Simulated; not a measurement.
# P_O (0) in a 84-atom cell of Sr2CeO4 (Pbam), part 2 of 2

How does the lattice of Sr2CeO4 (Pbam) respond to P_O at charge 0, and which states lie at the filling edge? The model is a cell of 84 host atoms with 1 O taken out and 1 P put in.

Plane-wave PAW DFT, PBEsol+U (5 eV); relaxation and single points of a defect supercell.

So far: Set-up; Geometry, PBEsol+U (5 eV).

In doubt: a part-filled 4f shell, where there is one, can sit in one of many states (step 3), so energies may not be the lowest and differences between runs may mislead; derivatives with an open 4f shell can jump between states (step 3), which bears on forces and vibrations.

### Step 3. Levels and charges at this geometry

Level of this step: plane-wave PAW DFT, PBEsol+U; single point of a supercell; PAW set soft_1.

The energy is taken again at one point at (¼, ¼, ¼), on the same structure. This run also reports how far each state near the gap is spread, and the spin density at the nuclei.

The sampling is now one point at (¼, ¼, ¼).

Input file q0_M1.semi/input.yaml:

```yaml
crystal:
  checkpoint: "../q0_M1.relax.run"
  host: checkpoint
basis:
  ecutwfc: 420
  xc_grid: 2
hamiltonian:
  xc: pbesol
  hubbard:
    sites: [{ species: Ce, l: f, u_eff: 5.0 }]
    projectors: ortho-atomic
  pseudopotentials: { kind: paw, paw: { folder: soft_1 }, xc_functional: pbe }
kpoints:
  mp_grid: { grid: [1, 1, 1], shift: [0.25, 0.25, 0.25] }
magnetization:
  spin_polarized: true
  initial_magnetization: 1
  spin_locking: { lock_magnetization: hard }
scf:
  occupations: { method: fixed }
  max_iter: 80
output:
  forces: true
  charged_corrections:
    epsilon: [4.1, 4.32, 4.46]
    static_epsilon: [13.22, 16.58, 16.61]
    defect_position: [0.593115, 0.364753, 0.5]
  eigenvalues: true
  eigenstates: { localisation: true }
  populations: true
  efg: {}
  write_density: true
  write_potential: true
  volumetric_format: npy
checkpoint:
  read: "../q0_M1.relax.run"
  write: "../q0_M1.semi.run"
  compress: false
  write_wavefunctions: false
  write_every: 100000
```

Run with:

```bash
$ dft run input.yaml --threads 4 --pin off --max-ram 17899MiB --backend cpu --events-out ev --progress --plain --runs-dir out
```

Numbers of over 12 decimals in the logs are rounded to 6 here.

The log of the run:

```text
[...]
crystal.checkpoint: the structure is that of <dir>, a `relax` run, at its step 13: its result, under pbesol at a charge of 0 e; 84 atoms read, 0 with a starting moment; crystal.structure_sha256 for this input is
Sr, Ce: output.efg is read without spin–orbit coupling, which moves field gradients at and beside such atoms by some per cent and up to a factor of two; PAW files take it under magnetization.noncollinear and magnetization.spin_orbit
[...]
Crystal: 84 atoms, lattice volume = 1347.880 Å³
Basis set: ecut = 420 eV, 26313 PW (Γ), exchange–correlation on 160×160×144 points (8 copies of the dense FFT grid, shifted against one another)
Bands: 420, of which v1, the nominal top of the filled ones, is band 336 counted from 1 (335 counted from 0)
Symmetry: 1 space group operations
[...]
k-points: 1
[...]
Starting moments: Σ|m| = 1 μB on 84 of 84 sites; this step starts from the density that it was given
[...]
SCF iter  10: F=-188845.815105 eV  HF=-188845.815105 eV  |F-HF|=3.87e-9  |Δ(HF+E_count)|=   1.37e-9  Δρ=5.76e-7 (↑4.98e-7 ↓5.76e-7)  dr2=1.86e-8  dr2_m=4.57e-10  M=1.000 μB ∫|m|=1.129 μB  ethr=1.49e-11  ⟨swp⟩=9.0  Hψ=4816  notcnv=0
SCF 1 converged in 10 iterations: F = -188845.815105 eV  dr2 = 1.86e-8
[...]
SCF converged after 10 iterations
Stability checked in part: among states of this total moment the steps that led to this state did not find it unstable. No probe was made; neither looks for a lower state of another moment (fixed_total_moment; see scf.lower_state_search)
Magnetization: 1.0000 μB (336.0000 up, 335.0000 down)
Absolute magnetization: 1.1404 μB (∫|ρ↑−ρ↓|, with the PAW one-centre terms)
[...]
Per-site moments (μB) at R_I (Å): [(3.9935223804188353e-5, 1.008764), (-8.652731639278954e-5, 1.018073), (0.000200157, 1.017348), [... 81 left out ...]
Free energy (F): -188845.815105 eV
[...]
Internal energy: -188845.815105 eV  (E = F + TS)
E sigma→0 (E₀):  -188845.815105 eV
Fermi energy:    9.379407 (↑ 9.204069, ↓ 9.379407) eV
[...]
--- Forces (eV/Å), atoms counted from 1 ---
  atom   1  Sr     0.00699029    -0.00652450     0.00104989
  atom   2  Sr     0.00419209    -0.00631244     0.00069241
  [... 27 atoms left out ...]
  atom  30  Sr     0.00110308    -0.00103203     0.00129653
  [... 1 atom left out ...]
  atom  32  Sr    -0.01195221    -0.00363945     0.00099527
  [... 2 atoms left out ...]
  atom  35  Sr    -0.02001256    -0.00790149     0.00196032
  [... 4 atoms left out ...]
  atom  40  Ce     0.03522930    -0.01126782    -0.02691062
  [... 4 atoms left out ...]
  atom  45  O     -0.02341514     0.00514923    -0.00090397
  [... 2 atoms left out ...]
  atom  48  P     -0.00582718     0.00961784    -0.00055772
  [... 4 atoms left out ...]
  atom  53  O      0.00556519    -0.00087464     0.00826407
  [... 2 atoms left out ...]
  atom  56  O     -0.00078466    -0.00057807    -0.00584290
  [... 11 atoms left out ...]
  atom  68  Ce     0.03680941    -0.02209767     0.02024328
  [... 15 atoms left out ...]
  atom  84  O      0.00791754     0.00268665     0.00740120
  max |Σ_I F_I| component: 1.00e-5 eV/Å
--- PAW observables at the nuclei: V_zz in 10²¹ V/m², potentials from the cell's mean, atoms counted from 1 ---
  [... 58 lines on atoms farther from the defect left out ...]
  atom  30  Sr V_zz =    +3.696511   η = 0.2731   by run symmetry: allowed
            electrostatic potential = -5512.773406 V   contact ρ = 413725.513913 e/Å³   contact ρ_s (e/Å³): all electrons +0.619735, valence +0.618971
  [... 2 lines on atoms farther from the defect left out ...]
  atom  32  Sr V_zz =    -4.378559   η = 0.9220   by run symmetry: allowed
[...]
atom  35  Sr V_zz =    -5.022569   η = 0.4346   by run symmetry: allowed
[...]
atom  40  Ce V_zz =   +21.108283   η = 0.3343   by run symmetry: allowed
[...]
atom  45  O  V_zz =    +0.959277   η = 0.2134   by run symmetry: allowed
[...]
atom  48  P  V_zz =   +15.770994   η = 0.1365   by run symmetry: allowed
[...]
atom  53  O  V_zz =    -0.966002   η = 0.9148   by run symmetry: allowed
[...]
atom  56  O  V_zz =    +1.629497   η = 0.4674   by run symmetry: allowed
[...]
atom  68  Ce V_zz =   +21.236661   η = 0.2386   by run symmetry: allowed
[...]
atom  84  O  V_zz =    +1.226088   η = 0.6402   by run symmetry: allowed
[...]
--- Band table (eV) ---
[...]
Occupation matrices written to <dir>
--- Löwdin populations: 84 sites ---
  site symbol       q [e]    m [muB]
     0     Sr      8.2608     0.0000
     1     Sr      8.2644     0.0004
  [... 27 atoms left out ...]
    29     Sr      8.2803     0.0109
  [... 1 atom left out ...]
    31     Sr      8.2767     0.0021
  [... 2 atoms left out ...]
    34     Sr      8.2784     0.0045
  [... 4 atoms left out ...]
    39     Ce     11.4052     0.0370
  [... 4 atoms left out ...]
    44      O      6.8008     0.0023
  [... 2 atoms left out ...]
    47      P      5.6515     0.7316
  [... 4 atoms left out ...]
    52      O      6.9582     0.0063
  [... 2 atoms left out ...]
    55      O      6.9570     0.0275
  [... 11 atoms left out ...]
    67     Ce     11.4267    -0.0212
  [... 15 atoms left out ...]
    83      O      6.9654     0.0216
  spilling = 0.011235 (of n_electrons = 671.000000)
```

Run time: 2.8 min. Hardware: 4 threads of Arm Neoverse V1, shared host; peak memory 5.3 GiB; 11 min of CPU time.

Under PBEsol+U (5 eV) at one point at (¼, ¼, ¼) the largest force component on this structure is 0.04 eV/Å.

From eigenstates.tsv, first k-point; energies on the run's zero. The participation number counts the atoms that a state is spread over, of 84; bands count from 0.

```csv
spin,band,energy (eV),occupation,participation,largest share on,share
down,329,8.313,1.00,19.9,O26,0.12
down,330,8.347,1.00,30.3,O51,0.07
down,331,8.369,1.00,19.5,O24,0.12
down,332,8.388,1.00,22.1,O81,0.11
down,333,9.334,1.00,3.1,P48,0.55
down,334,9.379,1.00,3.2,P48,0.54
down,335,9.730,0.00,3.2,P48,0.55
down,336,11.261,0.00,8.2,Ce68,0.23
down,337,11.276,0.00,9.3,Ce9,0.15
down,338,11.335,0.00,7.7,Ce65,0.21
down,339,11.348,0.00,7.4,Ce9,0.20
up,330,8.339,1.00,28.6,O51,0.07
up,331,8.365,1.00,19.0,O24,0.13
up,332,8.381,1.00,21.8,O26,0.09
up,333,8.911,1.00,3.9,P48,0.48
up,334,9.153,1.00,3.2,P48,0.55
up,335,9.204,1.00,3.3,P48,0.54
up,336,11.265,0.00,10.7,Ce66,0.18
up,337,11.281,0.00,12.0,Ce40,0.17
up,338,11.328,0.00,10.7,Ce66,0.18
up,339,11.342,0.00,6.6,Ce66,0.29
up,340,11.347,0.00,6.1,Ce66,0.27
```

Under PBEsol+U (5 eV) at one point at (¼, ¼, ¼), the highest filled state is spin down, spread over 3 of 84 atoms, and the lowest empty one, 0.35 eV above it, is spin down, spread over 3 of 84 atoms.

Valence electrons by atom (Löwdin), nearest atoms first, with the excess over far atoms of the same element, which can also hold differences between inequivalent host sites (the log counts sites from 0):

```csv
atom,distance from the centre (Å),electrons,excess
P48,0.34,5.652,-
Ce40,2.46,11.405,0.113
Ce68,2.59,11.427,0.134
Sr30,2.79,8.280,0.019
O45,2.96,6.801,-0.093
Sr32,2.99,8.277,0.015
O56,3.06,6.957,0.064
Sr35,3.07,8.278,0.017
```

The largest moments in the atoms' spheres: P48 0.45, O80 0.06, Ce66 0.03, O56 0.03, Ce40 0.02, Ce68 -0.02 μB.

Contact couplings A = (2/3) μ0 ge μB gN μN ρs / (2S h), for each element's most abundant magnetic isotope:

```csv
atom,isotope,distance from the centre (Å),contact spin density (e/Å³),A (MHz)
P48,31P,0.34,0.0762,20.5
Sr30,87Sr,2.79,0.620,-17.8
O80,17O,3.37,0.130,-11.7
Sr32,87Sr,2.99,0.173,-5.0
Sr35,87Sr,3.07,0.155,-4.5
O56,17O,3.06,0.0362,-3.2
O84,17O,3.15,0.0226,-2.0
O17,17O,4.68,0.0183,-1.6
O81,17O,3.32,0.0181,-1.6
Sr6,87Sr,5.50,0.0376,-1.1
```

Spin density in the ab plane at fractional z = 0.500, through the centre, with atoms of Sr and O and P within 0.45 Å of it.

Values in e/Å³, 13 rows by 16 columns, each cell a mean:
```
0.00 0.00 0.00 0.00 0.00 0.00 0.00 0.00 0.00 0.00 0.00 0.00 0.00 0.00 0.00 0.00
0.00 0.00 0.00 0.00 0.00 0.00 0.00 0.00 0.00 0.00 0.00 0.00 0.00 0.00 0.00 0.00
0.00 0.00 0.00 0.00 0.00 0.00 0.00 0.00 0.00 0.00 0.00 0.00 0.00 0.00 0.00 0.00
0.00 0.00 0.00 0.00 0.00 0.00 0.00 0.00 0.00 0.00 0.00 0.00 0.00 0.00 0.00 0.00
0.00 0.00 0.00 0.00 0.00 0.00 0.00 0.00 0.00 0.00 0.00 0.00 0.00 0.00 0.00 0.00
0.00 0.00 0.00 0.00 0.00 0.00 0.00 0.00 0.00 0.00 0.00 0.00 0.00 0.00 0.00 0.00
0.00 0.00 0.00 0.00 0.00 0.00 0.00 0.00 0.00 0.02 0.01 0.00 0.00 0.00 0.00 0.00
0.00 0.00 0.00 0.00 0.00 0.00 0.00 0.01 0.01 0.07 0.10 0.02 0.00 0.01 0.01 0.00
0.00 0.00 0.00 0.00 0.00 0.00 0.00 0.02 0.08 0.07 0.13 0.07 0.01 0.01 0.01 0.00
0.00 0.00 0.00 0.00 0.00 0.00 0.00 0.00 0.04 0.09 0.03 0.02 0.01 0.00 0.00 0.00
0.00 0.00 0.00 0.00 0.00 0.00 0.00 0.00 0.00 0.01 0.01 0.00 0.00 0.00 0.00 0.00
0.00 0.00 0.00 0.00 0.00 0.00 0.00 0.00 0.00 0.00 0.00 0.00 0.00 0.00 0.00 0.00
0.00 0.00 0.00 0.00 0.00 0.00 0.00 0.00 0.00 0.00 0.00 0.00 0.00 0.00 0.00 0.00
```
Columns run along a (12.0 Å), rows up along b (12.0 Å). Atoms in or near the plane, at fractional coordinates: Sr at (0.31, 0.87), Sr at (0.82, 0.37), Sr at (0.20, 0.63), Sr at (0.70, 0.08), Sr at (0.13, 0.19), Sr at (0.63, 0.69), Sr at (0.37, 0.31), Sr at (0.88, 0.80), O at (0.36, 0.09), O at (0.87, 0.59), O at (0.14, 0.41), O at (0.64, 0.91), O at (0.40, 0.64), O at (0.93, 0.13) and more.

Electrostatic potential energy in the ab plane at fractional z = 0.500, through the centre, with atoms of Sr and O and P within 0.45 Å of it. With pseudopotentials it is smooth inside the atoms' cores, unlike the true potential.

Values in eV, 13 rows by 16 columns, each cell a mean:
```
  10    9   11    1  -24   -2   11   12   12   -5   -7    8    5    8   12   12
   4  -28   -2    2  -94  -97   -2   11   12    2  -23    3    4  -21   -7   11
  11    1    1   12   -4  -34   -3    9    7    2    7   12    5  -76 -112  -11
   8    6   -6    2   11    8    5   11    3  -73  -79   -1   11    1  -34   -9
  11    4  -75 -100   -5    1  -30   -2   10  -20  -79  -18    9   -7    3   10
  12   11   -7  -58  -15   10    4    5   13   11    7    6   11  -11  -23   10
  12    8   10    9    7   11   13   13   12   12   12    8    4    9   10   12
  12   -9  -27    6    6    1    9   12    4   -7    6    4  -61  -64    2   12
  10    9   -1    7   -2  -88  -63    5    1  -34  -26    5  -27  -95  -25    8
   3  -31  -14   10    9  -33  -78   -8   10    0  -10    8   11    5    5    9
   6  -70 -116  -13   11    8    7    7   10    7   -2    5   12   12   -8    2
  11    4  -22   -5    8  -24  -11   12   12    5  -67  -93   -5   12   -9  -23
  12   12   11    9   10    4   -6   11   12   11  -10  -70  -21    9   12   10
```
Columns run along a (12.0 Å; values clipped at the 3rd and 97th percentile), rows up along b (12.0 Å). Atoms in or near the plane, at fractional coordinates: Sr at (0.31, 0.87), Sr at (0.82, 0.37), Sr at (0.20, 0.63), Sr at (0.70, 0.08), Sr at (0.13, 0.19), Sr at (0.63, 0.69), Sr at (0.37, 0.31), Sr at (0.88, 0.80), O at (0.36, 0.09), O at (0.87, 0.59), O at (0.14, 0.41), O at (0.64, 0.91), O at (0.40, 0.64), O at (0.93, 0.13) and more.

Valence density in the ab plane at fractional z = 0.500, through the centre, with atoms of Sr and O and P within 0.45 Å of it. It is the smooth field of the valence electrons, not physical close to the nuclei.

Values in e/Å³, 13 rows by 16 columns, each cell a mean:
```
0.4 0.5 0.1 0.4 1.2 0.5 0.1 0.1 0.2 1.9 2.3 0.3 0.2 0.1 0.0 0.1
1.0 5.1 1.6 0.5 2.2 2.2 0.5 0.1 0.1 1.3 4.3 1.0 0.3 1.1 0.7 0.1
0.2 1.3 1.3 0.2 0.6 1.4 0.6 0.1 0.2 0.5 0.4 0.2 0.3 2.0 2.2 0.8
0.1 0.2 0.8 0.4 0.1 0.6 0.8 0.1 0.4 2.1 1.9 0.5 0.1 0.5 1.4 0.8
0.1 0.3 2.1 2.1 0.7 1.1 5.4 1.6 0.1 1.0 2.0 1.1 0.4 2.0 1.0 0.1
0.1 0.1 0.7 1.8 1.0 0.2 0.9 0.9 0.1 0.1 0.2 0.2 0.2 2.9 4.0 0.4
0.2 0.6 0.4 0.1 0.1 0.1 0.1 0.1 0.2 0.1 0.1 0.1 0.3 0.2 0.4 0.2
0.2 2.3 5.0 0.7 0.2 0.4 0.2 0.1 0.5 0.5 0.3 0.3 2.0 1.8 0.4 0.1
0.1 0.3 1.4 0.7 0.6 2.2 1.7 0.3 0.4 0.4 0.5 0.3 1.2 2.1 1.3 0.1
0.4 1.4 0.9 0.1 0.2 1.3 2.1 0.8 0.1 0.4 0.6 0.3 0.1 0.4 0.4 0.1
0.3 1.9 2.3 0.9 0.2 0.5 0.3 0.2 0.1 0.2 0.6 0.4 0.1 0.3 2.2 1.2
0.4 0.3 1.1 0.7 0.5 4.1 2.8 0.2 0.1 0.3 2.0 2.0 0.6 0.2 2.5 4.0
0.2 0.1 0.1 0.1 0.1 1.0 1.9 0.4 0.1 0.2 0.8 1.9 1.2 0.1 0.1 0.4
```
Columns run along a (12.0 Å), rows up along b (12.0 Å). Atoms in or near the plane, at fractional coordinates: Sr at (0.31, 0.87), Sr at (0.82, 0.37), Sr at (0.20, 0.63), Sr at (0.70, 0.08), Sr at (0.13, 0.19), Sr at (0.63, 0.69), Sr at (0.37, 0.31), Sr at (0.88, 0.80), O at (0.36, 0.09), O at (0.87, 0.59), O at (0.14, 0.41), O at (0.64, 0.91), O at (0.40, 0.64), O at (0.93, 0.13) and more.

From the caveats of place-levels on the PBEsol+U (5 eV) run of this state at one point at (¼, ¼, ¼), each cut to its opening words:

- charge 0 (1 μB): its displacements don't fall off away from the defect: farther atoms stand 0.032 Å off the host's places

### Step 4. What came out

```json
{
  "charge": "0",
  "total moment": "1.00 μB, locked in the input",
  "energy gained in the first finished relaxation of this state as set up": "3.89 eV, from the randomly displaced start",
  "largest displacement from the ideal sites": "0.55 Å",
  "neighbours of P48": "Sr 2.69, Ce 2.70, Ce 2.77, Sr 2.81, Sr 3.03, O 3.11 Å",
  "move of P48 off its site": "0.35 Å",
  "highest filled state at the first k-point": "spin down, spread over 3 of 84 atoms",
  "lowest empty state at the first k-point": "0.35 eV above it, spin down, spread over 3 of 84 atoms",
  "largest moment in an atom's sphere": "0.45 μB on P48, 0.3 Å from the centre",
  "largest contact hyperfine coupling": "20 MHz (31P, P48)"
}
```

What this shows: At charge 0 the cell relaxes by 3.89 eV from its start (a figure that depends in part on that start) in its first finished relaxation; after the last one (PBEsol+U (5 eV)) atoms stand up to 0.55 Å from the ideal sites; at the first k-point the highest filled state is spread over 3 of 84 atoms and the lowest empty one lies 0.35 eV above it. place-levels (PBEsol+U (5 eV)) holds charge 0 at 1 μB, and puts (0/−1) at 1.34 eV above the valence top, with a gap of 2.78 eV. The energy fell by 3.886 eV from the randomly displaced start; against the sites as typed, Sr32 ends farthest off, by 0.55 Å, once the mean shift is taken out. What this leaves open: one k-point off the zone centre stands for the whole zone; gap and trapping depend on the U chosen (Ce f 5.0 eV); spin–orbit coupling, which can matter with heavy atoms, is left out.

[Logs are printed without paths, hosts, clocks, repeated set-up lines and the standing remarks that a program may print on its own settings, such as how far it seeks lower states.]

[Hosts, paths, dates, database ids (printed as entryN), source tags and the programs' standing remarks are cut or masked in the printed files.]

[A defect's name tells the site on which it was built; relaxed atoms can leave that site.]

[For some hosts the program warned that the k-mesh of the response run may be too coarse for force constants and the static dielectric constant; such warnings are not shown here.]
